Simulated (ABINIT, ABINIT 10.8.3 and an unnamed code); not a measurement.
## AgCl (Fm-3m): one GW calculation in two programs

Aim: repeat a many-body step on AgCl (Fm-3m) in a second program.

Program: ABINIT 10.8.3 and the unnamed code. Level of theory: PBE and many-body steps on it, plane waves. Results are calculated unless marked as measured.

In doubt: one-shot GW on d or f shells is unsure (step 5), so the values of those runs are not to be relied on.

## Step 1: Starting point

It takes space group Fm-3m (No. 225, cubic). The conventional cell has a = 5.597 Å, b = 5.597 Å, c = 5.597 Å, α = 90.00°, β = 90.00°, γ = 90.00°. Ag has 6 Cl at 2.80 Å nearest. Nearest to Cl lie 6 Ag at 2.80 Å. Farther neighbours and most contacts between anions are not listed.

 The runs that relaxed it are not among those shown.

## Step 2: Empty states on the mesh, 6×6×6 mesh, 414 bands

This step: ABINIT 10.8.3; DFT, PBE, plane waves, norm-conserving pseudopotentials.

The sums over transitions need many empty states on a uniform mesh; this step solves for them.

run.abi

```
acell 3*1.0 Angstrom
rprim 
  0.000000000000 2.798500000000 2.798500000000
  2.798500000000 0.000000000000 2.798500000000
  2.798500000000 2.798500000000 -0.000000000000
ntypat 2
znucl 47 17
natom 2
typat 1 2
xred 
  0.000000000000 0.000000000000 0.000000000000
  0.500000000000 0.500000000000 0.500000000000
pp_dirpath "pseudos"
pseudos "Ag.upf, Cl.upf"
ecut 37
ngkpt 6 6 6
nshiftk 1
shiftk 0 0 0
kptopt 1
chksymbreak 0
irdden 1
istwfk *1
nband 414
prtvol 0
optdriver 6
gwr_task "HDIAGO"
paral_kgb 0
occopt 1
indata_prefix "in"
outdata_prefix "out"
tmpdata_prefix "tmp"
```

Started as:

```
> OMP_NUM_THREADS=1 mpirun -n 8 abinit run.abi > log
```

Numbers of over 12 decimals in the logs are rounded to 6 here.

The program printed:

```text
.Version 10.8.3 of ABINIT. v10.8.2 released Aug 2026.

 Symmetries : space group Fm -3 m (#225); Bravais cF (face-center cubic)
[... echo of the input left out ...]
== DATASET  1 ==================================================================
-   mpi_nproc: 8, omp_nthreads: 1 (-1 if OMP is not activated)

--- !DatasetInfo
iteration_state: {dtset: 1, }
dimensions: {natom: 2, nkpt: 16, mband: 414, nsppol: 1, nspinor: 1, nspden: 1, mpw: 3218, }
cutoff_energies: {ecut:  37.0, pawecutdg:  -1.0, }
[...]
Indirect band gap semiconductor
 Fundamental gap:     0.921 (eV)
   VBM:     4.308 (eV) at k: [ 5.0000E-01,  0.0000E+00,  0.0000E+00]
   CBM:     5.229 (eV) at k: [ 0.0000E+00,  0.0000E+00,  0.0000E+00]
 Direct gap:         3.124 (eV) at k: [ 0.0000E+00,  0.0000E+00,  0.0000E+00]

== END DATASET(S) ==============================================================
================================================================================

 -outvars: echo values of variables after computation  --------
           etotal      0.0000000000E+00
            nband         414
             nkpt          16
          spgroup         225
 [... the other variables as echoed above ...]

 Calculation completed.
```

This step gave:

```yaml
gap: 0.9214 eV
k_of_the_valence_top: 0.5, 0, 0
k_of_the_conduction_bottom: 0, 0, 0
least_direct_gap: 3.124 eV
k_points_computed: 16
lowest_point_of_the_top_converged_band_above_the_valence_top: 238.1226 eV
```

On this mesh the gap is 0.921 eV.

The density comes from a self-consistent run that is not shown.

## Step 3: Screening, 6×6×6 mesh, 173 bands, screening to 212.2 eV

The RPA dielectric matrix is built and inverted for each q.

This step: RPA screening on PBE, plane waves, norm-conserving pseudopotentials.

run.abi: that of step 2 with these lines changed.

```diff
@@ -20,10 +20,11 @@
 chksymbreak 0
-irdden 1
 istwfk *1
-nband 414
-prtvol 0
-optdriver 6
-gwr_task "HDIAGO"
-paral_kgb 0
 occopt 1
+irdwfk 1
+optdriver 3
+nband 173
+ecuteps 7.8
+inclvkb 2
+awtr 1
+symchi 1
 indata_prefix "in"
```

The program printed:

```text
.Version 10.8.3 of ABINIT. v10.8.2 released Aug 2026.

 Symmetries : space group Fm -3 m (#225); Bravais cF (face-center cubic)
[... echo of the input left out ...]
== DATASET  1 ==================================================================
-   mpi_nproc: 8, omp_nthreads: 1 (-1 if OMP is not activated)

--- !DatasetInfo
iteration_state: {dtset: 1, }
dimensions: {natom: 2, nkpt: 16, mband: 173, nsppol: 1, nspinor: 1, nspden: 1, mpw: 3218, }
cutoff_energies: {ecut:  37.0, pawecutdg:  -1.0, }
electrons: {nelect:   2.60000000E+01, charge:   0.00000000E+00, occopt:   1.00000000E+00, tsmear:   1.00000000E-02, }

 SCREENING: Calculation of the susceptibility and dielectric matrices

 Based on a program developped by R.W. Godby, V. Olevano, G. Onida, and L. Reining.
 Incorporated in ABINIT by V. Olevano, G.-M. Rignanese, and M. Torrent.
.Using double precision arithmetic ; gwpc =  8

[... cell and pseudopotentials left out ...]
--------------------------------------------------------------------------------

 ==== K-mesh for the wavefunctions ====
 Number of points in the irreducible wedge :    16
[... list of points left out ...]
 Together with 48 symmetry operations and time-reversal symmetry
 yields   216 points in the full Brillouin Zone.

 ==== Q-mesh for the screening function ====
 Number of points in the irreducible wedge :    16
[... list of points left out ...]
 Together with 48 symmetry operations and time-reversal symmetry
 yields   216 points in the full Brillouin Zone.

 setmesh: FFT mesh size selected  =    30x   30x   30
          total number of points  =        27000

 vcoul_init : cutoff-mode = AUXILIARY_FUNCTION
 q-points for optical limit:   1
     1)      0.000010    0.000020    0.000030

- screening: taking advantage of time-reversal symmetry
- Maximum band index for partially occupied states nbvw = 13
- Remaining bands to be divided among processors   nbcw = 160
- Number of bands treated by each node ~20

 Number of electrons calculated from density =   26.0000; Expected =   26.0000
 average of density, n =  0.087896
 r_s =    1.3952
 omega_plasma =   28.5984 [eV]

 calculating chi0 at frequencies [eV] :
  1    0.000000E+00    0.000000E+00
  2    0.000000E+00    2.859835E+01

--------------------------------------------------------------------------------
  q-point number  1        q = ( 0.000000, 0.000000, 0.000000) [r.l.u.]
--------------------------------------------------------------------------------
[... chi0 elements left out ...]
 For q-point:  0.000010 0.000020 0.000030
  dielectric constant =   4.8500
  dielectric constant without local fields =   5.3125

  Average fulfillment of the sum rule on Im[epsilon] for q-point    1 :     78.41  [%]
[... wings left out ...]
  q-point number  2        q = ( 0.166667, 0.000000, 0.000000) [r.l.u.]
--------------------------------------------------------------------------------
[... chi0 elements left out ...]
  Average fulfillment of the sum rule on Im[epsilon] for q-point    2 :     89.59  [%]

 [... 14 further q-points ...]
```

Numbers from this step:

```
ε∞ with local fields, on this mesh, along the program's q direction : 4.85
the same without local fields                                       : 5.312
plasma frequency                                                    : 28.60 eV
plane waves in the screening matrix                                 : 331
```

Local fields lower ε∞ by 9 %.

## Step 4: ABINIT, norm-conserving, Godby-Needs plasmon pole

The self-energy is evaluated for the states that the input lists, and the levels follow from it, in one-shot runs by the linearised quasiparticle equation.

This step: G0W0 on PBE, plane waves, norm-conserving pseudopotentials.

run.abi: that of step 3 with these lines changed.

```diff
@@ -23,8 +23,17 @@
 irdwfk 1
-optdriver 3
+optdriver 4
 nband 173
+gwcalctyp 0
+ecutsigx 37
+symsigma 1
+nkptgw 2
+kptgw 
+  0.5000000000 0.0000000000 0.0000000000
+  0.0000000000 0.0000000000 0.0000000000
+bdgw 
+  12 15
+  11 17
 ecuteps 7.8
-inclvkb 2
-awtr 1
-symchi 1
+irdscr 1
+ppmodel 1
 indata_prefix "in"
```

The program printed:

```text
.Version 10.8.3 of ABINIT. v10.8.2 released Aug 2026.

 Symmetries : space group Fm -3 m (#225); Bravais cF (face-center cubic)
[... echo of the input left out ...]
== DATASET  1 ==================================================================
-   mpi_nproc: 8, omp_nthreads: 1 (-1 if OMP is not activated)

--- !DatasetInfo
iteration_state: {dtset: 1, }
dimensions: {natom: 2, nkpt: 16, mband: 173, nsppol: 1, nspinor: 1, nspden: 1, mpw: 3218, }
cutoff_energies: {ecut:  37.0, pawecutdg:  -1.0, }
electrons: {nelect:   2.60000000E+01, charge:   0.00000000E+00, occopt:   1.00000000E+00, tsmear:   1.00000000E-02, }

 SIGMA: Calculation of the GW corrections

 Based on a program developped by R.W. Godby, V. Olevano, G. Onida, and L. Reining.
 Incorporated in ABINIT by V. Olevano, G.-M. Rignanese, and M. Torrent.
.Using double precision arithmetic ; gwpc =  8

[... cell and pseudopotentials left out ...]
--------------------------------------------------------------------------------

 ==== K-mesh for the wavefunctions ====
 Number of points in the irreducible wedge :    16
[... list of points left out ...]
 Together with 48 symmetry operations and time-reversal symmetry
 yields   216 points in the full Brillouin Zone.

 ==== Q-mesh for screening function ====
 Number of points in the irreducible wedge :    16
[... list of points left out ...]
 Together with 48 symmetry operations and time-reversal symmetry
 yields   216 points in the full Brillouin Zone.

 vcoul_init : cutoff-mode = AUXILIARY_FUNCTION
 q-points for optical limit:   1
     1)      0.000010    0.000020    0.000030
 setmesh: FFT mesh size selected  =    45x   45x   45
          total number of points  =        91125

 Number of electrons calculated from density =   26.0000; Expected =   26.0000
 average of density, n =  0.087896
 r_s =    1.3952
 omega_plasma =   28.5984 [eV]

 === KS Band Gaps ===
  >>>> For spin  1
   Minimum direct gap =   3.1244 [eV], located at k-point      :   0.0000  0.0000  0.0000
   Fundamental gap    =   0.9214 [eV], Top of valence bands at :   0.5000  0.0000  0.0000
                                       Bottom of conduction at :   0.0000  0.0000  0.0000
 SIGMA fundamental parameters:
 PLASMON POLE MODEL  1
 number of plane-waves for SigmaX                 3143
 number of plane-waves for SigmaC and W            331
 number of plane-waves for wavefunctions          3143
 number of bands                                   173
 number of independent spin polarizations            1
 number of spinorial components                      1
 number of k-points in IBZ                          16
 number of q-points in IBZ                          16
 number of symmetry operations                      48
 number of k-points in BZ                          216
 number of q-points in BZ                          216
 number of frequencies for dSigma/dE                 9
 frequency step for dSigma/dE [eV]                0.25
 number of omega for Sigma on real axis              0
 max omega for Sigma on real axis  [eV]           0.00
 zcut for avoiding poles [eV]                     0.10

 EPSILON^-1 parameters (SCR file):
 dimension of the eps^-1 matrix on file            331
 dimension of the eps^-1 matrix used               331
 number of plane-waves for wavefunctions          3143
 number of bands                                   173
 number of q-points in IBZ                          16
 number of frequencies                               2
 number of real frequencies                          1
 number of imag frequencies                          1

 matrix elements of self-energy operator (all in [eV])

 Perturbative Calculation

--- !SelfEnergy_ee
iteration_state: {dtset: 1, }
kpoint     : [   0.500,    0.000,    0.000, ]
spin       : 1
KS_gap     :    4.314
QP_gap     :    5.511
Delta_QP_KS:    1.198
data: !SigmaeeData |
     Band     E0 <VxcDFT>   SigX SigC(E0)      Z dSigC/dE  Sig(E)    E-E0       E
       12   4.308 -21.438 -26.414   3.626   0.794  -0.259 -22.510  -1.072   3.235
       13   4.308 -21.438 -26.414   3.626   0.794  -0.259 -22.510  -1.072   3.235
       14   8.621  -8.967  -4.827  -3.991   0.837  -0.195  -8.842   0.125   8.747
       15  10.699 -13.610  -7.677  -5.128   0.801  -0.248 -12.965   0.644  11.343

--- !SelfEnergy_ee
iteration_state: {dtset: 1, }
kpoint     : [   0.000,    0.000,    0.000, ]
spin       : 1
KS_gap     :    3.124
QP_gap     :    4.655
Delta_QP_KS:    1.531
data: !SigmaeeData |
     Band     E0 <VxcDFT>   SigX SigC(E0)      Z dSigC/dE  Sig(E)    E-E0       E
       11   2.105 -14.483 -18.724   2.577   0.789  -0.268 -15.795  -1.312   0.793
       12   2.105 -14.483 -18.724   2.577   0.789  -0.268 -15.795  -1.312   0.793
       13   2.105 -14.483 -18.724   2.577   0.789  -0.268 -15.795  -1.312   0.793
       14   5.229 -10.715  -6.617  -3.834   0.830  -0.205 -10.496   0.219   5.448
       15  15.026 -12.073  -6.782  -4.521   0.821  -0.219 -11.441   0.632  15.658
       16  15.026 -12.073  -6.782  -4.521   0.821  -0.219 -11.441   0.632  15.658
       17  15.026 -12.073  -6.782  -4.521   0.821  -0.219 -11.441   0.632  15.658

== END DATASET(S) ==============================================================
================================================================================

 -outvars: echo values of variables after computation  --------
           etotal      0.0000000000E+00
            nband         173
             nkpt          16
          spgroup         225
 [... the other variables as echoed above ...]

 Calculation completed.
```

This step gave:

```
G0W0 gap on the points computed              : 2.213 eV
starting gap on the mesh                     : 0.9214 eV
k of the valence top                         : 0.5, 0, 0
k of the conduction bottom                   : 0, 0, 0
Z at the valence top                         : 0.794
Z at the conduction bottom                   : 0.83
least direct G0W0 gap on the computed points : 4.655 eV
```

The gap on the mesh goes from 0.92 eV to 2.21 eV, a correction of +1.29 eV.

## Step 5: unnamed code, norm-conserving, Godby-Needs plasmon pole

This step: unnamed code; G0W0 on PBE, plane waves, norm-conserving pseudopotentials.

G0W0 replaces the xc potential by the self-energy, built once from these orbitals. Only a window of levels is corrected, while the sums run over the empty bands that the input names.

input.yaml

```yaml
crystal:
  lattice:
    - [0.0, 2.7985, 2.7985]
    - [2.7985, 0.0, 2.7985]
    - [2.7985, 2.7985, 0.0]
  atoms:
    - { symbol: Ag, position: [0.0, 0.0, 0.0] }
    - { symbol: Cl, position: [0.5, 0.5, 0.5] }
kpoints:
  mp_grid: { grid: [6, 6, 6] }
hamiltonian:
  xc: pbe
  pseudopotentials: { kind: nc, accuracy: standard }
scf:
  occupations: { method: fixed }
gw:
  n_empty_bands: 160
  ecut_chi: 212.25
  qp_bands: [v2, c2]
  qp_kpoints: [[0.5, 0.0, 0.0], [0.0, 0.0, 0.0]]
  screening: { model: godby_needs }
  pair_densities: pseudo
  plasmon_pole_fit_frequency: 28.5984
basis:
  ecutwfc: 1006.82
```

Started as:

```
> dft run input.yaml --threads 8 --pin off --max-ram 14745MiB --backend cpu --events-out ev --progress --plain --runs-dir out
```

The program printed:

```text
Warning: basis.ecutwfc = 1006.82 eV is below the records' recommended 1115.666836 eV, and the density's cutoff is lower with it unless basis.ecutrho_ratio is high enough to keep the records' density cutoff: compare with a run at a higher cutoff
Engine: dft, aarch64-unknown-linux-gnu
Pseudopotentials: kind: nc
Pseudopotential: Ag, nc, valence charge 19, recommended cutoff 1115.666836 eV (normal), Ag.nc.paw (PseudoDojo's, or run here from an input of PseudoDojo's; its table is named by hamiltonian.pseudopotentials.accuracy)
Pseudopotential: Cl, nc, valence charge 7, recommended cutoff 789.130201 eV (normal), Cl.nc.paw (PseudoDojo's, or run here from an input of PseudoDojo's; its table is named by hamiltonian.pseudopotentials.accuracy)
Functional definition: PBE
  parameter kappa = 0.804
  parameter beta = 0.066725
  exchange = pbe_x(kappa = kappa, mu = beta*pi^2/3)
  correlation = pbe_c(beta = beta)
Crystal: 2 atoms, lattice volume = 43.833 Å³
Basis set: ecut = 1006.82 eV, 3143 PW (Γ)
Bands: 17, of which v1, the nominal top of the filled ones, is band 13 counted from 1 (12 counted from 0)
Symmetry: 48 space group operations
Space group: Fm-3m (ITA 225), of the structure as read, at distance tolerance 3.5e-5 Å
k-points: 16 of 216
Non-local potential: Ag, projectors of the file, l = 0: 2, l = 1: 2, l = 2: 2
Non-local potential: Cl, projectors of the file, l = 0: 2, l = 1: 2, l = 2: 2
Initial density: superposition of atomic densities (chi_scale 0.1, normalization cell, long waves kept (reshape's long-wave potential 0.00 eV rms))
Initial wavefunctions: pseudopotential atomic-orbital guess
Functional: x = pbe(κ = 0.804, μ = 0.219515), c = pbe(β = 0.066725)
SCF iter   1: F=—  HF=-4666.041404 eV  |F-HF|=—  |Δ(HF+E_count)|=         —  Δρ=6.68e-2  dr2=2.16e0  ethr=3.10e-3  ⟨swp⟩=5.2  Hψ=1236  notcnv=0  defer=21
preconditioner: auto → none  [insulator: Δε(μ)=1.059 eV  Ē_g=11.444 eV  n_scr=14 (ndim 8)  ℏωp=23.8 eV  f_vac=0.015  ε∞_Penn≈5.3]
SCF iter   2: F=—  HF=-4665.486476 eV  |F-HF|=—  |Δ(HF+E_count)|=   5.55e-1  Δρ=3.47e-2  dr2=4.71e-1  ethr=3.10e-3  ⟨swp⟩=3.8  Hψ=763  notcnv=0  defer=10
SCF iter   3: F=—  HF=-4665.346400 eV  |F-HF|=—  |Δ(HF+E_count)|=   1.40e-1  Δρ=5.58e-3  dr2=6.26e-3  ethr=1.81e-3  ⟨swp⟩=3.2  Hψ=570  notcnv=0  defer=30
SCF iter   4: F=—  HF=-4665.347198 eV  |F-HF|=—  |Δ(HF+E_count)|=   7.98e-4  Δρ=2.55e-3  dr2=2.54e-3  ethr=2.41e-5  ⟨swp⟩=2.3  Hψ=500  notcnv=0  defer=30
SCF iter   5: F=—  HF=-4665.346445 eV  |F-HF|=—  |Δ(HF+E_count)|=   7.53e-4  Δρ=7.10e-4  dr2=2.38e-4  ethr=9.76e-6  ⟨swp⟩=2.4  Hψ=447  notcnv=0  defer=30
SCF iter   6: F=—  HF=-4665.346367 eV  |F-HF|=—  |Δ(HF+E_count)|=   7.86e-5  Δρ=1.24e-4  dr2=5.57e-6  ethr=9.16e-7  ⟨swp⟩=2.1  Hψ=410  notcnv=0  defer=30
SCF iter   7: F=-4665.346367 eV  HF=-4665.346367 eV  |F-HF|=1.07e-8  |Δ(HF+E_count)|=   4.11e-8  Δρ=8.53e-6  dr2=2.83e-8  ethr=3.85e-10  ⟨swp⟩=6.1  Hψ=1595  notcnv=0
SCF 1 converged in 7 iterations: F = -4665.346367 eV  dr2 = 2.83e-8
NSCF: frozen V_eff on 16 k-points
G₀W₀ screening: q 1/16
[... further progress lines ...]
NSCF: frozen V_eff on 1 k-points
NSCF: frozen V_eff on 1 k-points
SCF converged after 7 iterations
Free energy (F): -4665.346367 eV
Harris-Foulkes:  -4665.346367 eV  (|F-HF|=1.07e-8)
Internal energy: -4665.346367 eV  (E = F + TS)
E sigma→0 (E₀):  -4665.346367 eV
Fermi energy:    7.682212 eV
--- Per-component energies (eV) ---
  E_band       = -367.007204
  E_kinetic    = 1603.220807
  E_local      = -4119.873186  (includes V_loc(G=0)·N_el)
  E_nonlocal   = 5.168802
  E_hartree    = 1389.865525
  E_xc         = -752.735879
  E_vxc        = -635.247456  (∫ρ·V_xc dr)
  E_ewald      = -2790.992437
  E_smearing   = -0.000000  (= −TS)
  E_closure    = 0.000000  (closes the sum)
  Σ components = -4665.346367   (vs F -4665.346367, Δ=0.00e0)
--- Band table (eV; the first three rows and the last of 16) ---
  k-point 0: bands = [... 9 lower, 5.3880, 5.4794, 5.4794, 5.4794, 8.6035, 18.4008, 18.4008, 18.4008]
  k-point 1: bands = [... 9 lower, 5.4325, 5.6659, 6.4509, 6.4509, 9.7152, 16.5414, 17.7136, 17.7136]
  k-point 2: bands = [... 9 lower, 5.6011, 5.8691, 7.3186, 7.3186, 11.3656, 14.6619, 16.0434, 16.0434]
  k-point 15: bands = [... 9 lower, 5.7869, 5.8004, 5.8266, 6.4395, 11.2474, 15.4799, 15.8089, 16.5405]
--- G₀W₀: ω_p = 28.5984 eV, 216 q-points, 160 empty bands' worth ---
  eigenvalues of the whole cell's RPA ε∞ on this k-mesh (on a slab, of 1 + 4πα/V) = 4.8393, 4.8393, 4.8393; static W/v taken at q = 0 is 0.206639
  GN-PPA: 5111560/20351811 pairs with Re ω̃² < 0 across q-mesh
  bands read: the sum over 173 bands ends inside a degenerate multiplet in 1 slot, whose members it reads at an even weight; the widest, k=2: bands 173 to 174 (counted from 1) at 1/2 each
    ik  band        ε_KS         Σx   Σc(E_QP)       V_xc       Z   E_QP_lin       E_QP  E_QP is
     0    12      5.4794   -18.7518     2.9754   -14.4833  0.7860     4.1785     4.1862  root
     0    13      5.4794   -18.7518     2.9754   -14.4833  0.7860     4.1785     4.1862  root
     0    14      8.6035    -6.6173    -3.8940   -10.7151  0.8295     8.8075     8.8073  root
     0    15     18.4008    -6.7846    -4.6715   -12.0730  0.8170    19.0199    19.0177  root
     3    12      7.6822   -26.4495     3.9241   -21.4374  0.7904     6.5870     6.5942  root
     3    13      7.6822   -26.4495     3.9241   -21.4374  0.7904     6.5870     6.5942  root
     3    14     11.9959    -4.8269    -4.0245    -8.9675  0.8359    12.1122    12.1121  root
     3    15     14.0737    -7.6773    -5.3106   -13.6096  0.8010    14.7003    14.6953  root
```

The job ended after 29 s (8 threads; peak memory 1.1 GiB; 3.6 min of CPU time).

Reading the cycles: dr2 is the Hartree energy of the density residual (eV), the measure of convergence; HF is the Harris–Foulkes estimate of the energy, which meets the free energy F at convergence.

Numbers from this step:

| Item | Value |
| --- | --- |
| G0W0 gap on the points computed | 2.213 eV |
| starting gap on the mesh | 0.9213 eV |
| Z at the valence top | 0.7904 |
| Z at the conduction bottom | 0.8295 |
| k of the valence top | 0, 0, -0.5 |
| k of the conduction bottom | 0, 0, 0 |
| gap by the linearised equation | 2.220 eV |

Against G0W0 in ABINIT (6×6×6 mesh, 173 bands, screening to 212.2 eV, Godby-Needs plasmon pole), the gap moves by +0.000 eV.

(Part 1 of 2 ends here.)

[Paths, hosts, dates, memory and timing lines, banners, echoed tables and standing remarks are left out of the program output.]

[Logs are printed without paths, hosts, clocks, repeated set-up lines and the standing remarks that a program may print on its own settings, such as how far it seeks lower states.]

[Runs of the session that timed out or met a known fault of the program may be left out.]

[Hosts, paths, dates, database ids (printed as entryN), source tags and the programs' standing remarks are cut or masked in the printed files.]

[G0W0 gaps are taken among the corrected bands and points alone; a level outside them can change the order at an edge.]

[Where the unnamed code stands beside ABINIT at settings called matched, ABINIT's density can come from a denser mesh and the files from another edition; pairs whose starting gaps differed by over 0.03 eV were left out, so agreement reads better than it is.]
